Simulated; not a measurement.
# V_O (site 1) in PdSO4 (C2/c), charge +1, part 2 of 2

How does the lattice of PdSO4 (C2/c) respond to V_O (site 1) at charge +1, and which states lie at the filling edge? The model is a cell of 48 host atoms with 1 O taken out.

Plane-wave PAW DFT, LDA and PBEsol; relaxation and single points of a defect supercell at fixed charge in a uniform background.

So far: The starting structure; Geometry, LDA.

### Step 3. Single point

Level of this step: plane-wave PAW DFT, LDA; single point of a charged defect supercell on the structure relaxed with LDA.

Defect states can disperse in a cell of this size, so the energy is taken again at a 2×2×2 shifted mesh, on the relaxed structure. This run also reports how far each state near the gap is spread, and the spin density at the nuclei.

The sampling is now a 2×2×2 shifted mesh.

qp1_M1.point/input.yaml

```yaml
crystal:
  checkpoint: "../qp1_M1.relax.run"
  host: checkpoint
total_charge: 1
basis:
  ecutwfc: 420
  xc_grid: 2
hamiltonian:
  xc: lda
kpoints:
  mp_grid: { grid: [2, 2, 2], shift: [0.5, 0.5, 0.5] }
magnetization:
  spin_polarized: true
  initial_magnetization: 1
  spin_locking: { lock_magnetization: hard }
scf:
  occupations: { method: fermi_dirac, width: 0.01 }
  max_iter: 80
output:
  forces: true
  eigenvalues: true
  charged_corrections:
    epsilon: [[4.16, 0.0, -0.48], [0.0, 4.15, 0.0], [-0.48, 0.0, 4.56]]
    static_epsilon: [[5.67, 0.0, -0.63], [0.0, 5.51, 0.0], [-0.63, 0.0, 6.21]]
    defect_position: [0.643647, 0.451239, 0.564137]
  eigenstates: { localisation: true }
  populations: true
  efg: {}
checkpoint:
  write: "../qp1_M1.point.run"
  compress: false
  write_wavefunctions: false
  write_every: 100000
```

Started as:

```
$ dft run input.yaml --threads 4 --pin off --max-ram 6594MiB --backend cpu --events-out ev --progress --plain --runs-dir out
```

Numbers of over 12 decimals in the logs are rounded to 6 here.

The log of the run:

```text
[...]
crystal.checkpoint: the structure is that of <dir>, a `relax` run, at its step 12: its result, under lda at a charge of 1 e; 47 atoms read, 0 with a starting moment; no density is read with it (checkpoint.read); crystal.structure_sha256 for this input is
Pd: output.efg is read without spin–orbit coupling, which moves field gradients at and beside such atoms by some per cent and up to a factor of two; PAW files take it under magnetization.noncollinear and magnetization.spin_orbit
[...]
Crystal: 47 atoms, lattice volume = 652.677 Å³
Basis set: ecut = 420 eV, 12737 PW (Γ), exchange–correlation on 144×128×128 points (8 copies of the dense FFT grid, shifted against one another)
Bands: 236, of which v1, the nominal top of the filled ones, is band 189 counted from 1 (188 counted from 0)
Symmetry: 1 space group operations
[...]
k-points: 4 of 8 (time reversal used)
[...]
Starting moments: Σ|m| = 1 μB on 47 of 47 sites
[...]
SCF iter   1: F=—  HF=-78921.876725 eV  |F-HF|=—  |Δ(HF+E_count)|=         —  Δρ=6.91e-2 (↑6.73e-2 ↓6.91e-2)  dr2=9.00e1  dr2_m=8.62e-2  M=1.000 μB ∫|m|=1.023 μB  β_m=0.30  ethr=3.10e-3  ⟨swp⟩=5.2  Hψ=6786  notcnv=0  defer=282
[...]
SCF iter  31: F=-78897.282923 eV  HF=-78897.282923 eV  |F-HF|=6.26e-10  |Δ(HF+E_count)|=  1.75e-10  Δρ=3.68e-7 (↑2.95e-7 ↓3.68e-7)  dr2=8.78e-10  dr2_m=3.21e-10  M=1.000 μB ∫|m|=1.028 μB  ethr=1.28e-12  ⟨swp⟩=2.0  Hψ=3427  notcnv=0
SCF 1 converged in 31 iterations: F = -78897.282923 eV  dr2 = 8.78e-10
[...]
SCF converged after 31 iterations
Stability checked in part: among states of this total moment the steps that led to this state did not find it unstable. No probe was made; neither looks for a lower state of another moment (fixed_total_moment; see scf.lower_state_search)
Magnetization: 1.0000 μB (189.0000 up, 188.0000 down)
Absolute magnetization: 1.0270 μB (∫|ρ↑−ρ↓|, with the PAW one-centre terms)
[...]
Per-site moments (μB) at R_I (Å): [(0.059965, 0.811373), (0.071945, 0.811228), (0.096417, 0.804454), [... 44 left out ...]
Free energy (F): -78897.282923 eV
[...]
Internal energy: -78897.274277 eV  (E = F + TS)
E sigma→0 (E₀):  -78897.278600 eV
Entropy (-TS):   -0.008646 eV (-0.184 meV/atom)
Fermi energy:    5.019951 (↑ 5.601179, ↓ 5.003633) eV
[...]
--- Forces (eV/Å), atoms counted from 1 ---
  atom   1  Pd     0.01317022    -0.00373175    -0.00078716
  atom   2  Pd    -0.01940750    -0.03636605    -0.00678353
  [... 5 atoms left out ...]
  atom   8  Pd     0.04672129    -0.10231488     0.14533783
  [... 2 atoms left out ...]
  atom  11  S     -0.03224042    -0.12220423    -0.11507641
  [... 2 atoms left out ...]
  atom  14  S      0.04941929     0.05788669    -0.00217367
  [... 4 atoms left out ...]
  atom  19  O      0.00659154    -0.04089662    -0.03366639
  atom  20  O      0.11178143     0.06825669    -0.01118209
  [... 2 atoms left out ...]
  atom  23  O     -0.05880190     0.06783100    -0.04755687
  [... 2 atoms left out ...]
  atom  26  O     -0.07084020    -0.03011468    -0.05609447
  [... 3 atoms left out ...]
  atom  30  O      0.01608442    -0.01418541     0.00889892
  [... 6 atoms left out ...]
  atom  37  O      0.01734834    -0.02296923    -0.03545594
  [... 5 atoms left out ...]
  atom  43  O     -0.04792112     0.04652529     0.08161743
  [... 4 atoms left out ...]
  max |Σ_I F_I| component: 5.14e-6 eV/Å
--- PAW observables at the nuclei: V_zz in 10²¹ V/m², potentials from the cell's mean, atoms counted from 1 ---
  [... 14 lines on atoms farther from the defect left out ...]
  atom   8  Pd V_zz =   -22.332163   η = 0.2818   by run symmetry: allowed
            electrostatic potential = -7240.274767 V   contact ρ = 862075.913134 e/Å³   contact ρ_s (e/Å³): all electrons +0.736092, valence +0.831168
  [... 4 lines on atoms farther from the defect left out ...]
  atom  11  S  V_zz =   -10.809988   η = 0.0983   by run symmetry: allowed
[...]
atom  14  S  V_zz =    +0.530076   η = 0.2484   by run symmetry: allowed
[...]
atom  19  O  V_zz =   +13.723840   η = 0.3184   by run symmetry: allowed
[...]
atom  20  O  V_zz =   +13.909697   η = 0.4481   by run symmetry: allowed
[...]
atom  23  O  V_zz =   +13.344531   η = 0.2559   by run symmetry: allowed
[...]
atom  26  O  V_zz =   +13.040666   η = 0.5278   by run symmetry: allowed
[...]
atom  30  O  V_zz =   +13.136780   η = 0.5276   by run symmetry: allowed
[...]
atom  37  O  V_zz =   +13.130675   η = 0.7351   by run symmetry: allowed
[...]
atom  43  O  V_zz =   +14.172538   η = 0.3469   by run symmetry: allowed
[...]
F Makov-Payne    = n/a  (the rows are of the electrons' constant alone; dft place-levels tells what screens the charge)
[...]
--- Band table (eV; the first three rows and the last of 8) ---
[...]
[... further k-points left out ...]
--- Löwdin populations: 47 sites ---
  site symbol       q [e]    m [muB]
     0     Pd     16.6710     0.0753
     1     Pd     16.6430     0.0896
  [... 5 atoms left out ...]
     7     Pd     16.8071     0.0511
  [... 2 atoms left out ...]
    10      S      4.1808     0.0019
  [... 2 atoms left out ...]
    13      S      3.5095    -0.0011
  [... 4 atoms left out ...]
    18      O      6.7295     0.0198
    19      O      6.7542     0.0097
  [... 2 atoms left out ...]
    22      O      6.7275     0.0329
  [... 2 atoms left out ...]
    25      O      6.7518     0.0074
  [... 3 atoms left out ...]
    29      O      6.7480     0.0078
  [... 6 atoms left out ...]
    36      O      6.7162     0.0110
  [... 5 atoms left out ...]
    42      O      6.7118     0.0085
  [... 4 atoms left out ...]
  spilling = 0.016078 (of n_electrons = 377.000000)
```

Run time: 2.4 min. Hardware: 4 threads of Arm Neoverse V2, shared host; peak memory 3.2 GiB.

Under LDA at a 2×2×2 shifted mesh the largest force component on this structure is 0.24 eV/Å, so it isn't at rest in these settings.

States next to the filling edge at the first k-point, on the run's own zero (eigenstates.tsv). The participation number counts the atoms that a state is spread over, of 47; bands count from 0.

```csv
spin,band,energy (eV),occupation,participation,largest share on,share
down,182,4.780,1.00,11.6,Pd7,0.18
down,183,4.806,1.00,17.2,Pd1,0.13
down,184,4.889,1.00,11.9,Pd3,0.20
down,185,4.920,1.00,10.3,Pd4,0.21
down,186,4.942,1.00,9.2,Pd6,0.19
down,187,5.006,0.43,14.5,Pd1,0.13
down,188,5.110,0.00,15.4,Pd7,0.12
down,189,6.215,0.00,7.9,Pd8,0.31
down,190,6.598,0.00,14.4,Pd1,0.18
down,191,6.683,0.00,13.6,Pd1,0.17
down,192,6.782,0.00,11.8,Pd7,0.18
up,183,4.758,1.00,19.3,Pd3,0.10
up,184,4.826,1.00,11.8,Pd3,0.20
up,185,4.851,1.00,11.3,Pd4,0.18
up,186,4.881,1.00,9.6,Pd6,0.18
up,187,4.951,1.00,16.0,Pd1,0.12
up,188,5.031,1.00,15.8,Pd4,0.11
up,189,6.188,0.00,8.0,Pd8,0.31
up,190,6.569,0.00,14.4,Pd1,0.18
up,191,6.651,0.00,13.7,Pd1,0.17
up,192,6.750,0.00,12.0,Pd7,0.18
up,193,6.877,0.00,14.3,Pd6,0.18
```

Valence electrons by atom (Löwdin), nearest atoms first, with the excess over far atoms of the same element, which can also hold differences between inequivalent host sites (the log counts sites from 0):

```csv
atom,distance from the centre (Å),electrons,excess
S11,1.21,4.181,0.669
Pd8,1.69,16.807,0.158
O19,1.93,6.730,-0.006
O43,2.22,6.712,-0.024
O23,2.45,6.728,-0.008
O20,2.70,6.754,0.019
O26,2.70,6.752,0.016
O37,3.08,6.716,-0.019
```

The largest moments in the atoms' spheres: Pd3 0.10, Pd7 0.08, Pd2 0.07, Pd5 0.07, Pd1 0.06, Pd6 0.06 μB.

Contact couplings A = (2/3) μ0 ge μB gN μN ρs / (2S h), for each element's most abundant magnetic isotope:

```csv
atom,isotope,distance from the centre (Å),contact spin density (e/Å³),A (MHz)
Pd5,105Pd,5.42,0.757,-23.1
Pd8,105Pd,1.69,0.736,-22.4
Pd2,105Pd,4.66,0.670,-20.4
Pd7,105Pd,3.41,0.589,-18.0
Pd4,105Pd,4.48,0.576,-17.5
Pd3,105Pd,4.33,0.517,-15.7
Pd1,105Pd,3.81,0.448,-13.6
Pd6,105Pd,3.78,0.295,-9.0
O23,17O,2.45,0.0340,-3.1
S11,33S,1.21,0.0416,2.1
```

### Step 4. Levels and charges at this geometry, PBEsol

PBEsol on the same structure is run to see how far the result rests on the functional, though not on the errors that semilocal functionals share; the sampling changes too, to the zone centre alone, so differences hold both changes. This run also reports how far each state near the gap is spread, and the spin density at the nuclei.

The sampling is now the zone centre alone.

qp1_M1.pbesol/input.yaml, as its differences from qp1_M1.point/input.yaml of step 3:

```diff
@@ -8,5 +8,5 @@
 hamiltonian:
-  xc: lda
+  xc: pbesol
 kpoints:
-  mp_grid: { grid: [2, 2, 2], shift: [0.5, 0.5, 0.5] }
+  mp_grid: { grid: [1, 1, 1] }
 magnetization:
@@ -29,3 +29,4 @@
 checkpoint:
-  write: "../qp1_M1.point.run"
+  read: "../qp1_M1.relax.run"
+  write: "../qp1_M1.pbesol.run"
   compress: false
```

The log of the run:

```text
[...]
Warning: checkpoint.read: hamiltonian.xc differs: saved lda, current pbesol; the SCF iterates under this deck's functional from the saved state
[...]
Crystal: 47 atoms, lattice volume = 652.677 Å³
Basis set: ecut = 420 eV, 12737 PW (Γ), exchange–correlation on 144×128×128 points (8 copies of the dense FFT grid, shifted against one another)
Bands: 236, of which v1, the nominal top of the filled ones, is band 189 counted from 1 (188 counted from 0)
Symmetry: 1 space group operations
[...]
k-points: 1
[...]
Starting moments: Σ|m| = 1 μB on 47 of 47 sites; this step starts from the density that it was given
[...]
SCF iter  14: F=-79691.401959 eV  HF=-79691.401959 eV  |F-HF|=6.85e-9  |Δ(HF+E_count)|=   6.27e-8  Δρ=6.78e-7 (↑5.17e-7 ↓6.78e-7)  dr2=1.09e-8  dr2_m=2.19e-10  M=1.000 μB ∫|m|=1.076 μB  ethr=1.47e-11  ⟨swp⟩=4.0  Hψ=1447  notcnv=0
[...]
atom  43  O  V_zz =   +14.325609   η = 0.3502   by run symmetry: allowed
[...]
--- Band table (eV) ---
[...]
--- Löwdin populations: 47 sites ---
  site symbol       q [e]    m [muB]
     0     Pd     16.6765     0.0679
     1     Pd     16.6392     0.0882
[...]
7     Pd     16.8002     0.0397
[...]
10      S      4.1831     0.0025
[...]
13      S      3.5079    -0.0016
[...]
18      O      6.7354     0.0245
    19      O      6.7538     0.0074
[...]
22      O      6.7286     0.0399
[...]
25      O      6.7506     0.0047
  [... 3 atoms left out ...]
    29      O      6.7504     0.0059
  [... 6 atoms left out ...]
    36      O      6.7180     0.0139
  [... 5 atoms left out ...]
    42      O      6.7165     0.0087
  [... 4 atoms left out ...]
  spilling = 0.015905 (of n_electrons = 377.000000)
[key lines of the parts left out:]
SCF converged after 14 iterations
Magnetization: 1.0000 μB (189.0000 up, 188.0000 down)
Free energy (F): -79691.401959 eV
Fermi energy:    5.367872 (↑ 5.883505, ↓ 5.367567) eV
```

Elapsed: 17 s, on 4 threads; peak memory 1.2 GiB; 65 s of CPU time.

Under PBEsol at the zone centre alone the largest force component on this structure is 0.34 eV/Å, so it isn't at rest in these settings.

Under PBEsol at the zone centre alone, the highest filled state is spin down, spread over 13 of 47 atoms, and the lowest empty one, 0.08 eV above it, is spin down, spread over 16 of 47 atoms.

The largest moments in the atoms' spheres: Pd7 0.09, Pd3 0.09, Pd2 0.07, Pd6 0.06, Pd5 0.06, Pd4 0.05 μB.

Contact couplings A = (2/3) μ0 ge μB gN μN ρs / (2S h), for each element's most abundant magnetic isotope:

```csv
atom,isotope,distance from the centre (Å),contact spin density (e/Å³),A (MHz)
Pd5,105Pd,5.42,0.928,-28.3
Pd4,105Pd,4.48,0.820,-25.0
Pd8,105Pd,1.69,0.804,-24.5
Pd7,105Pd,3.41,0.665,-20.3
Pd1,105Pd,3.81,0.646,-19.7
```

From the caveats of place-levels on the LDA run of this state at a 2×2×2 shifted mesh, each cut to its opening words:

- charge +1 (1 μB): how wide its charge is, is not read beside other atoms or cores, and a band state would take no correction
- charge +1 (1 μB): a band-filling correction moves a carrier to the host's band edge, which changes its energy by -0.450 eV
- charge +1 (1 μB): the host's ions (past the first shell or, of a walk that freed a part, those that it held) aren't shown at rest: they stand up to 0.563 Å off their sites, 6.05 [...]
- charge +1 (1 μB): its displacements don't fall off away from the defect: farther atoms stand 0.085 Å off the host's places
- charge +1 (1 μB): its moments are held at its close (magnetization.spin_locking), by a field of 0.014 eV a Bohr magneton, and its energy and levels are of the state that this [...]

### Step 5. Results

```json
{
  "charge": "+1",
  "total moment": "1.00 μB, locked in the input",
  "energy gained in the first finished relaxation of this state as set up": "3.55 eV, from the randomly displaced start",
  "largest displacement from the ideal sites (LDA)": "0.54 Å",
  "atoms nearest to the centre (LDA)": "S 1.21, Pd 1.69, O 1.93, O 2.22, O 2.45, O 2.70, O 2.70 Å",
  "states at the filling edge (LDA, 2×2×2 shifted mesh)": "filled in part",
  "largest moment in an atom's sphere (LDA, 2×2×2 shifted mesh)": "0.10 μB on Pd3",
  "highest filled state at the first k-point (PBEsol, zone centre alone)": "spin down, spread over 13 of 47 atoms",
  "lowest empty state at the first k-point (PBEsol, zone centre alone)": "0.08 eV above it, spin down, spread over 16 of 47 atoms",
  "largest moment in an atom's sphere (PBEsol, zone centre alone)": "0.09 μB on Pd7; 1 other comes within a tenth of that"
}
```

**Reading.** At charge +1 the cell relaxes by 3.55 eV from its start (a figure that depends in part on that start) in its first finished relaxation; after the last one (LDA) atoms stand up to 0.54 Å from the ideal sites; at the first k-point (PBEsol, zone centre alone) the highest filled state is spread over 13 of 47 atoms and the lowest empty one lies 0.08 eV above it. place-levels (LDA) holds charge +1 at 1 μB, and puts (+2/+1) at 0.00 eV (with band filling) and (+1/0) at 0.00 eV (with band filling) above the valence top, with a gap of 1.25 eV. The energy fell by 3.547 eV from the randomly displaced start; against the sites as typed, O19 ends farthest off, by 0.54 Å, once the mean shift is taken out. Under LDA at a 2×2×2 shifted mesh the largest force component on this structure is 0.24 eV/Å, so it isn't at rest in these settings. Under LDA at a 2×2×2 shifted mesh, some levels at the filling edge are filled in part, under a smearing of 0.01 eV. Under LDA at a 2×2×2 shifted mesh, the place-levels run that reads this state adds a band-filling term of -0.45 eV, which it does where it finds carriers beyond a band edge of the host. Under LDA the spin or a carrier reads as spread out; as far as it is, those hyperfine couplings shrink as the cell grows and aren't those of a centre alone. Under PBEsol at the zone centre alone, the place-levels run that reads this state adds a band-filling term of -0.38 eV, which it does where it finds carriers beyond a band edge of the host. Under PBEsol the spin or a carrier reads as spread out; as far as it is, those hyperfine couplings shrink as the cell grows and aren't those of a centre alone. Limits (LDA results): LDA makes the gap too small and tends to spread out bound carriers; spin–orbit coupling, which can matter with heavy atoms, is left out; force components of up to 0.24 eV/Å remain in a run at the final settings.

[Logs are printed without paths, hosts, clocks, repeated set-up lines and the standing remarks that a program may print on its own settings, such as how far it seeks lower states.]

[Hosts, paths, dates, database ids (printed as entryN), source tags and the programs' standing remarks are cut or masked in the printed files.]

[A defect's name tells the site on which it was built; relaxed atoms can leave that site.]

[For some hosts the program warned that the k-mesh of the response run may be too coarse for force constants and the static dielectric constant; such warnings are not shown here.]
